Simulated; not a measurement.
# BN (Fmm2): converging a phonon calculation

Aim: how dense must the meshes and how high the cutoff be for the phonons of BN (Fmm2)?

Calculated with an electronic-structure code; DFT LDA, scalar-relativistic, plane waves, PAW; PAW set soft_1.

## Step 1: Starting point

Symmetry: Fmm2, No. 42, orthorhombic system. Conventional cell: a = 2.490 Å, b = 6.558 Å, c = 4.306 Å, α = 90.00°, β = 90.00°, γ = 90.00°. Nearest to B lie 3 N at 1.44 Å. N has 3 B at 1.44 Å nearest. Farther neighbours and most contacts between anions are not listed.

## Step 2: Tight relaxation

Phonons need a cell at rest on their own settings, so the relaxation is repeated with tight tolerances on forces and stress, using the mesh and the filling of the phonon run that follows.

The input, input.yaml:

```yaml
crystal:
  lattice:
    - [0.0, 3.278774652, 2.1527870066]
    - [1.2448248327, 0.0, 2.1527870066]
    - [1.2448248327, 3.278774652, 0.0]
  atoms:
    - { symbol: B, position: [0.0001279222, 0.0001279222, 0.9998720778] }
    - { symbol: "N", position: [0.6665720678, 0.6665720678, 0.3334279322] }
kpoints:
  mp_grid: { grid: [12, 12, 12] }
hamiltonian:
  xc: lda
  pseudopotentials: { kind: paw, paw: { folder: soft_1 }, xc_functional: pbe }
scf:
  occupations: { method: fixed }
output:
  forces: true
  stress: true
  eigenvalues: true
relax:
  adjacent_minimum: "off"
  f_tol: 0.001
  max_steps: 60
  cell: { stress_tol: 0.01 }
```

Command:

```bash
$ dft run input.yaml --threads 4 --pin off --max-ram 10240MiB --backend cpu --events-out ev --progress --plain --runs-dir out
```

Numbers of over 12 decimals in the logs are rounded to 6 here.

Log:

```text
Engine: dft, aarch64-unknown-linux-gnu
Pseudopotentials: kind: paw
Pseudopotential: B, paw, valence charge 3, recommended cutoff 420 eV (normal), soft_1/B.paw
Pseudopotential: N, paw, valence charge 5, recommended cutoff 420 eV (normal), soft_1/N.paw
Functional definition: SPW92
  exchange = slater_x
  correlation = pw_c
Crystal: 2 atoms, lattice volume = 17.573 Å³
[...]
--- Relaxed structure (2 steps of the walk, 2 accepted, 1 SCFs on fresh bases) ---
  F+E_penalty+E_count = -526.34838353 eV   max|allowed force component| = 5.699e-4 eV/Å   (the final SCF, on the basis selected at the relaxed cell)
  cell:  # Å, volume = 17.5696 Å³
    - [0.0, 3.278096, 2.152794]
    - [1.244819971625, 0.0, 2.152794]
    - [1.244819971625, 3.278096, 0.0]
  atoms:
    - { symbol: B, position: [0.000126622, 0.000126622, 0.999873] }
    - { symbol: N, position: [0.666573, 0.666573, 0.333427] }
[key lines of the parts left out:]
SCF converged after 4 iterations
Free energy (F): -526.348384 eV
Fermi energy:    4.853987 eV
P = ⅓ Tr σ = -0.0024 GPa (-0.024 kbar)
```

Run time: 4.9 s. Hardware: 4 threads of Arm Neoverse V1, shared host; peak memory 0.34 GiB; 19 s of CPU time.

Little changed from the start: no atom moved by 0.005 Å and no cell edge by 0.1 %.

Numbers from this step:

```
pressure           : -0.002401 GPa
gap on the k-mesh  : 3.397 eV
volume per atom    : 8.785 Å³
direct gap on mesh : 4.442 eV
```

The largest force component left is 0.57 meV/Å and the pressure is -0.002 GPa, within the tolerances set. The cell now holds 8.78 Å³/atom.

## Step 3: Phonons on a q mesh

Stability and thermal properties need the whole zone. Linear response on a 4×4×4 q mesh gives force constants as far as a supercell of that size would, and the tensors from the zone-centre run are typed in so that the long-range dipole term is interpolated apart.

The input, input.yaml:

```yaml
crystal:
  lattice:
    - [0.0, 3.2780964121, 2.1527942673]
    - [1.2448199716, 0.0, 2.1527942673]
    - [1.2448199716, 3.2780964121, 0.0]
  atoms:
    - { symbol: B, position: [0.0001266222, 0.0001266222, 0.9998733778] }
    - { symbol: "N", position: [0.6665733678, 0.6665733678, 0.3334266322] }
kpoints:
  mp_grid: { grid: [12, 12, 12] }
hamiltonian:
  xc: lda
  pseudopotentials: { kind: paw, paw: { folder: soft_1 }, xc_functional: pbe }
scf:
  occupations: { method: fixed }
output:
  eigenvalues: true
phonons:
  method: dfpt
  qmesh: [4, 4, 4]
  temperatures: { t_max: 1000, t_step: 50 }
  qpath:
    path:
      - [[0.0, 0.0, 0.0], [0.5, 0.0, 0.5], [1.0, 0.5, 0.5], [0.5, 0.5, 0.0], [0.0, 0.0, 0.0], [0.0, 0.36963916, 0.36963916]]
      - [[1.0, 0.63036084, 0.63036084], [1.0, 0.5, 0.5]]
      - [[0.5, 0.0, 0.5], [0.5, 0.29753843, 0.79753843]]
      - [[0.5, 0.70246157, 0.20246157], [0.5, 0.5, 0.0]]
    npoints: 10
  non_analytic_term:
    high_frequency_dielectric_tensor: [[4.8823, 0.0, 0.0], [0.0, 2.7329, 0.0], [0.0, 0.0, 4.9133]]
    born_effective_charges:
      - { species: B, tensor: [[2.6968, 0.0, 0.0], [0.0, 0.7207, 0.0], [0.0, 0.0, 2.691]] }
      - { species: "N", tensor: [[-2.6968, 0.0, 0.0], [0.0, -0.7207, 0.0], [0.0, 0.0, -2.691]] }
    source: "zone-centre run at this cell"
```

Log:

```text
Warning: phonons: the dynamical matrix that this run interpolates holds no multipole term above the dipole-dipole one, and a site of this crystal is no centre of inversion, so its interpolated transverse optical and acoustic branches and sound speeds can stay off near Gamma, and the density of states and the thermodynamics with them. What a run solves at a wave vector of phonons.qpoints, Gamma apart, where the deck admits one, is free of this, and under fd what a larger phonons.supercell samples
[...]
Crystal: 2 atoms, lattice volume = 17.570 Å³
Basis set: ecut = 420 eV, 333 PW (Γ), exchange–correlation on 60×60×60 points (8 copies of the dense FFT grid, shifted against one another)
Bands: 8, of which v1, the nominal top of the filled ones, is band 4 counted from 1 (3 counted from 0)
Symmetry: 4 space group operations
k-points: 280 of 1728 (time reversal used)
[...]
SCF iter   1: F=—  HF=-527.804496 eV  |F-HF|=—  |Δ(HF+E_count)|=         —  Δρ=1.49e-1  dr2=3.79e0  ethr=3.10e-3  ⟨swp⟩=4.0  Hψ=13483  notcnv=0  defer=291
[...]
SCF iter   8: F=-526.348384 eV  HF=-526.348384 eV  |F-HF|=2.50e-12  |Δ(HF+E_count)|=  4.76e-10  Δρ=3.38e-7  dr2=8.43e-12  ethr=1.00e-12  ⟨swp⟩=6.0  Hψ=14465  notcnv=0
SCF 1 converged in 8 iterations: F = -526.348384 eV  dr2 = 8.43e-12
[...]
NSCF: frozen V_eff on 280 k-points
[...]
DFPT response loops at q = (0, 0, 0) (fractional): preconditioner auto → none (the input reference at scf.mixing.eps_inf says where Resta's filter doesn't serve); β = 0.50; Broyden in place of MSR1
[...]
WARN: phonons: 32 modes above zero would be rigid motions if what is in doubt were free, and are counted in the zero-point energy, free energy, entropy and heat capacity. With what each adds to F at 1000 K, by the weight of its row in the mesh: 6.80 cm⁻¹ (-0.000 eV; rigid weight 1.000, of which rotation 0.000), 11.06 cm⁻¹ (-0.000 eV; rigid weight 1.000, of which rotation 0.000), 13.52 cm⁻¹ (-0.000 eV; rigid weight 1.000, of which rotation 0.000), 20.10 cm⁻¹ (-0.000 eV; rigid weight 1.000, of which rotation 0.000), 21.77 cm⁻¹ (-0.000 eV; rigid weight 1.000, of which rotation 0.000), 26.45 cm⁻¹ (-0.000 eV; [rest of the remark cut]
SCF converged after 8 iterations
Free energy (F): -526.348384 eV
[...]
Internal energy: -526.348384 eV  (E = F + TS)
E sigma→0 (E₀):  -526.348384 eV
Fermi energy:    4.853985 eV
[...]
--- Band table (eV; the first three rows and the last of 280) ---
[...]
--- Phonons (Γ-DFPT): 6 representative perturbations + reference (Σ response iterations 18) ---
  ASR residual: 9.430e-5 → 0.000e0 eV/Å²; symmetrization residual: 2.439e-7 eV/Å²
  ASR residual per site (eV/Å²): 8.25e-5 9.43e-5
  Γ frequencies (cm⁻¹): 0.00 0.00 0.00 763.56 1387.84 1388.53
--- Phonons (arbitrary-q DFPT): 18 irreducible q on the 4×4×4 mesh ---
  q = [0.0000, 0.0000, 0.0000] (star 1, of the zone-centre solve; hermiticity 1.13e-8, symmetrization 3.50e-15): -0.00 -0.00 0.00 763.56 1387.84 1388.53
  q = [0.0000, 0.0000, 0.2500] (star 8, 6 solved perturbations on 1728 of 1728 k-point pairs: no pair is spared here; hermiticity 6.77e-9, symmetrization 0.00e0): 135.96 405.94 713.17 725.12 1332.81 1528.02
[...]
sum rule: each row above includes the acoustic sum rule's correction from the zone centre's row sums; it moved no ω² by more than (1.44 cm⁻¹)²
  mesh force constants: q→R imaginary residual 0.00e0; ASR residual 9.430e-5 → 0.000e0 eV/Å²; symmetrization residual 4.974e-14 eV/Å²
  interpolated dispersion: 85 rows × 6 modes
  density of states and harmonic sums: on the 32×32×32 q-mesh, interpolated from the force constants of a 4×4×4 supercell (with the dipole–dipole term of supplied tensors)
  largest difference from the sums on the solved wave vectors: F 1.01e-2 eV, S 1.81e-5 and C_V 7.65e-6 eV/K
  zero-point energy: 0.311891 eV/cell   skipped modes (ω ≤ 0): 35, of them read as no rigid motion or as one in doubt: 32 (3.387e-3 modes/cell left out, lowest -40.20 cm⁻¹)   rigid motions above zero, counted: 32   left out of the sums: 5.80e-4 of the cell's modes: C_V's classical limit lies that fraction below 3 k_B per atom; for a crystal, a wire or a layer, F and S can be off by more, and a phonons.interpolated_qmesh denser along its periods is the remedy for the sampling
```

Run time: 4.4 min. Hardware: 4 threads; peak memory 0.84 GiB; 17 min of CPU time.

This step gave:

```yaml
sum_rule_residual_before_enforcement: 9.43e-5 eV/Å²
lowest_frequency_on_the_path: -40.20 cm⁻¹
point_group: mm2
highest_frequency_on_the_path_or_at_a_solved_wavevector: 1616 cm⁻¹
highest_optical_mode_at_the_zone_centre_no_lo_to_term: 1389 cm⁻¹
lowest_optical_zone_centre_mode: 763.6 cm⁻¹
lowest_mode_on_the_q_mesh_acoustic_modes_at_gamma_apart: -40.2 cm⁻¹
```

Frequencies (cm⁻¹) solved at each irreducible wavevector; negative means imaginary. Frequencies by wavevector, by row:

| q in reciprocal lattice units | star | mode 1 | mode 2 | mode 3 | mode 4 | mode 5 | mode 6 |
| --- | --- | --- | --- | --- | --- | --- | --- |
| 0 0 0 | 1 | 0 | 0 | 0 | 763.6 | 1388 | 1388 |
| 0 0 0.25 | 8 | 136 | 405.9 | 713.2 | 725.1 | 1333 | 1528 |
| 0 0 -0.5 | 4 | 320.9 | 549 | 619.8 | 1167 | 1286 | 1317 |
| 0 0.25 0.25 | 2 | 289.1 | 621.8 | 743.1 | 988.2 | 1296 | 1345 |
| 0 0.25 -0.5 | 8 | 288.8 | 640 | 744.3 | 989.9 | 1298 | 1330 |
| 0 0.25 -0.25 | 4 | 139.7 | 408.2 | 713.4 | 738.6 | 1335 | 1505 |
| 0 -0.5 -0.5 | 1 | 340.1 | 551.1 | 635.2 | 1166 | 1290 | 1300 |
| 0.25 0 0.25 | 2 | -27.9 | 48.4 | 77.8 | 815.4 | 1387 | 1390 |
| 0.25 0 -0.5 | 8 | 148.8 | 405.6 | 715.9 | 750.6 | 1332 | 1488 |
| 0.25 0 -0.25 | 4 | 320 | 549 | 619.7 | 1167 | 1287 | 1317 |
| 0.25 0.25 0 | 2 | 106.5 | 406.4 | 711.4 | 719.8 | 1334 | 1538 |
| 0.25 0.25 -0.5 | 4 | 280.2 | 631.4 | 744.4 | 990.2 | 1296 | 1337 |
| 0.25 0.25 -0.25 | 8 | 271.1 | 619.2 | 744.2 | 991.2 | 1297 | 1343 |
| 0.25 -0.5 -0.25 | 2 | 319.6 | 550 | 617.3 | 1168 | 1290 | 1314 |
| 0.25 -0.25 -0.5 | 2 | 164.6 | 410 | 712.1 | 755.9 | 1336 | 1480 |
| -0.5 0 -0.5 | 1 | -40.2 | 67.6 | 108.7 | 812.1 | 1386 | 1392 |
| -0.5 0.25 -0.25 | 2 | 269.9 | 640.4 | 745.7 | 992 | 1295 | 1329 |
| -0.5 -0.5 0 | 1 | 294.7 | 548.9 | 598.8 | 1169 | 1289 | 1330 |

Interpolated from a 4×4×4 q mesh, with the LO-TO term (at Γ the limit along the path; where Γ stands inside the path, tables give the limit on arrival). Phonon branches along the path, in cm⁻¹:

| point | branch 1 | branch 2 | branch 3 | branch 4 | branch 5 | branch 6 |
| --- | --- | --- | --- | --- | --- | --- |
| Γ | 0 | 0 | 0 | 819 | 1388 | 1388 |
| halfway | -28 | 48 | 78 | 815 | 1387 | 1390 |
| Y | -40 | 68 | 109 | 812 | 1386 | 1392 |
| halfway | 165 | 410 | 712 | 756 | 1336 | 1480 |
| T | 340 | 551 | 635 | 1166 | 1290 | 1300 |
| halfway | 320 | 550 | 617 | 1168 | 1290 | 1314 |
| Z | 295 | 549 | 599 | 1169 | 1289 | 1330 |
| halfway | 106 | 406 | 711 | 720 | 1334 | 1538 |
| Γ | 0 | 0 | 0 | 764 | 1388 | 1613 |
| halfway | 199 | 576 | 684 | 824 | 1320 | 1471 |
| Σ0 | 335 | 598 | 827 | 1082 | 1216 | 1297 |
| jump to U0 | 335 | 598 | 827 | 1082 | 1216 | 1297 |
| halfway | 336 | 624 | 650 | 1138 | 1271 | 1295 |
| T | 340 | 551 | 635 | 1166 | 1290 | 1300 |
| jump to Y | -40 | 68 | 109 | 812 | 1386 | 1392 |
| halfway | 145 | 471 | 704 | 751 | 1335 | 1470 |
| C0 | 307 | 594 | 840 | 1063 | 1234 | 1294 |
| jump to A0 | 307 | 594 | 840 | 1063 | 1234 | 1294 |
| halfway | 301 | 584 | 752 | 1112 | 1264 | 1294 |
| Z | 295 | 549 | 599 | 1169 | 1289 | 1330 |

The phonon branches as a text plot (rows in cm⁻¹; labels by their first letter):

```
   1582 |                        *******
   1513 |        **            **       *
   1444 |       *  **        **          *          ****
   1375 |*********               *******  *        **** **
   1306 |         ***************       ***********    **********
   1237 |                                   * ***          ***
   1168 |             *******                *   **            **
   1099 |            *                       ****          ****
   1029 |                    *             **             *
    960 |           *         *           *              *
    891 |                                    *          *  **
    822 |********  *           *         *  * **   *** *     *
    753 |        ***            ********   *          **  *
    684 |         * *         ***       ***     *       **    *
    615 |        *   *********   *        *********   * * **  ***
    546 |            *********         * *        *    *    **  *
    477 |          **         **        *            *
    408 |       * *             *     *               *
    339 |        *   ******      **    *    ******* *      ***
    270 |       *   *      ***            **         *   **   ***
    201 |          *          *   *  **  *         **  **
    132 |    ******            **  * *  *          ****
     63 | *****                  * *  **           *
     -6 |******                   ****
         Γ    Y       T     Z       Γ        Σ|U T|Y      C|A   Z
```

Symmetry leaves 18 wavevectors to solve. The lowest mode among them, the acoustic zeros apart, lies at q = (-0.5, 0, -0.5) and is imaginary, 40.2i cm⁻¹, so the energy falls along it.

## Step 4: Another q mesh, q mesh 2×2×2

The q mesh is changed to 2×2×2, to see how far the force constants must reach.

Changes to input.yaml since step 3:

```diff
@@ -19,3 +19,3 @@
   method: dfpt
-  qmesh: [4, 4, 4]
+  qmesh: [2, 2, 2]
   temperatures: { t_max: 1000, t_step: 50 }
```

Log:

```text
[...]
Crystal: 2 atoms, lattice volume = 17.570 Å³
Basis set: ecut = 420 eV, 333 PW (Γ), exchange–correlation on 60×60×60 points (8 copies of the dense FFT grid, shifted against one another)
Bands: 8, of which v1, the nominal top of the filled ones, is band 4 counted from 1 (3 counted from 0)
Symmetry: 4 space group operations
k-points: 280 of 1728 (time reversal used)
[...]
SCF iter   1: F=—  HF=-527.804496 eV  |F-HF|=—  |Δ(HF+E_count)|=         —  Δρ=1.49e-1  dr2=3.79e0  ethr=3.10e-3  ⟨swp⟩=4.0  Hψ=13483  notcnv=0  defer=291
[...]
SCF iter   8: F=-526.348384 eV  HF=-526.348384 eV  |F-HF|=2.50e-12  |Δ(HF+E_count)|=  4.76e-10  Δρ=3.38e-7  dr2=8.43e-12  ethr=1.00e-12  ⟨swp⟩=6.0  Hψ=14465  notcnv=0
SCF 1 converged in 8 iterations: F = -526.348384 eV  dr2 = 8.43e-12
[...]
SCF converged after 8 iterations
Free energy (F): -526.348384 eV
[...]
Internal energy: -526.348384 eV  (E = F + TS)
E sigma→0 (E₀):  -526.348384 eV
Fermi energy:    4.853985 eV
[...]
--- Band table (eV; the first three rows and the last of 280) ---
[...]
ASR residual: 9.430e-5 → 0.000e0 eV/Å²; symmetrization residual: 2.439e-7 eV/Å²
  ASR residual per site (eV/Å²): 8.25e-5 9.43e-5
  Γ frequencies (cm⁻¹): 0.00 0.00 0.00 763.56 1387.84 1388.53
--- Phonons (arbitrary-q DFPT): 5 irreducible q on the 2×2×2 mesh ---
[...]
interpolated dispersion: 85 rows × 6 modes
[...]
```

The job ended after 39 s (4 threads; peak memory 0.58 GiB).

Numbers from this step:

```
highest frequency at a solved wavevector (no LO-TO term at Γ) : 1392 cm⁻¹
```

Frequencies (cm⁻¹) solved at each irreducible wavevector; negative means imaginary. Frequencies by wavevector, by row:

| q in reciprocal lattice units | star | mode 1 | mode 2 | mode 3 | mode 4 | mode 5 | mode 6 |
| --- | --- | --- | --- | --- | --- | --- | --- |
| 0 0 0 | 1 | 0 | 0 | 0 | 763.6 | 1388 | 1388 |
| 0 0 -0.5 | 4 | 320.9 | 549 | 619.8 | 1167 | 1286 | 1317 |
| 0 -0.5 -0.5 | 1 | 340.1 | 551.1 | 635.2 | 1166 | 1290 | 1300 |
| -0.5 0 -0.5 | 1 | -40.2 | 67.6 | 108.7 | 812.1 | 1386 | 1392 |
| -0.5 -0.5 0 | 1 | 294.7 | 548.9 | 598.8 | 1169 | 1289 | 1330 |

## Step 5: Another q mesh, q mesh 3×3×3

The q mesh is changed to 3×3×3, to see how far the force constants must reach.

Changes to input.yaml since step 4:

```diff
@@ -19,3 +19,3 @@
   method: dfpt
-  qmesh: [2, 2, 2]
+  qmesh: [3, 3, 3]
   temperatures: { t_max: 1000, t_step: 50 }
```

Log:

```text
[...]
Crystal: 2 atoms, lattice volume = 17.570 Å³
Basis set: ecut = 420 eV, 333 PW (Γ), exchange–correlation on 60×60×60 points (8 copies of the dense FFT grid, shifted against one another)
Bands: 8, of which v1, the nominal top of the filled ones, is band 4 counted from 1 (3 counted from 0)
Symmetry: 4 space group operations
k-points: 280 of 1728 (time reversal used)
[...]
E sigma→0 (E₀):  -526.348384 eV
Fermi energy:    4.853985 eV
[...]
--- Band table (eV; the first three rows and the last of 280) ---
[...]
ASR residual: 9.430e-5 → 0.000e0 eV/Å²; symmetrization residual: 2.439e-7 eV/Å²
  ASR residual per site (eV/Å²): 8.25e-5 9.43e-5
  Γ frequencies (cm⁻¹): 0.00 0.00 0.00 763.56 1387.84 1388.53
--- Phonons (arbitrary-q DFPT): 8 irreducible q on the 3×3×3 mesh ---
[...]
interpolated dispersion: 85 rows × 6 modes
[...]
[key lines of the parts left out:]
SCF converged after 8 iterations
Free energy (F): -526.348384 eV
```

Run time: 1.9 min. Hardware: 4 threads; peak memory 0.84 GiB.

Numbers from this step:

* lowest frequency on the path: -39.82 cm⁻¹
* lowest mode on the q mesh (acoustic modes at Γ apart): -34.48 cm⁻¹

Frequencies (cm⁻¹) solved at each irreducible wavevector; negative means imaginary. Frequencies by wavevector, by row:

| q in reciprocal lattice units | star | mode 1 | mode 2 | mode 3 | mode 4 | mode 5 | mode 6 |
| --- | --- | --- | --- | --- | --- | --- | --- |
| 0 0 0 | 1 | 0 | 0 | 0 | 763.6 | 1388 | 1388 |
| 0 0 0.3333 | 8 | 212.9 | 486.3 | 684.3 | 913.1 | 1309 | 1464 |
| 0 0.3333 0.3333 | 2 | 337 | 590 | 871.8 | 1076 | 1198 | 1300 |
| 0 0.3333 -0.3333 | 4 | 221.9 | 488.6 | 701.8 | 910.8 | 1311 | 1444 |
| 0.3333 0 0.3333 | 2 | -34.5 | 58.9 | 94.7 | 813.8 | 1387 | 1392 |
| 0.3333 0 -0.3333 | 4 | 213.9 | 486 | 708.4 | 914 | 1308 | 1439 |
| 0.3333 0.3333 0 | 2 | 184.4 | 486.6 | 669.7 | 917 | 1311 | 1474 |
| 0.3333 0.3333 -0.3333 | 4 | 319.1 | 581.4 | 872.7 | 1076 | 1204 | 1300 |

(Part 1 of 3 ends here.)

[Logs are printed without paths, hosts, clocks, repeated set-up lines and the standing remarks that a program may print on its own settings, such as how far it seeks lower states.]

[Hosts, paths, dates, database ids (printed as entryN), source tags and the programs' standing remarks are cut or masked in the printed files.]
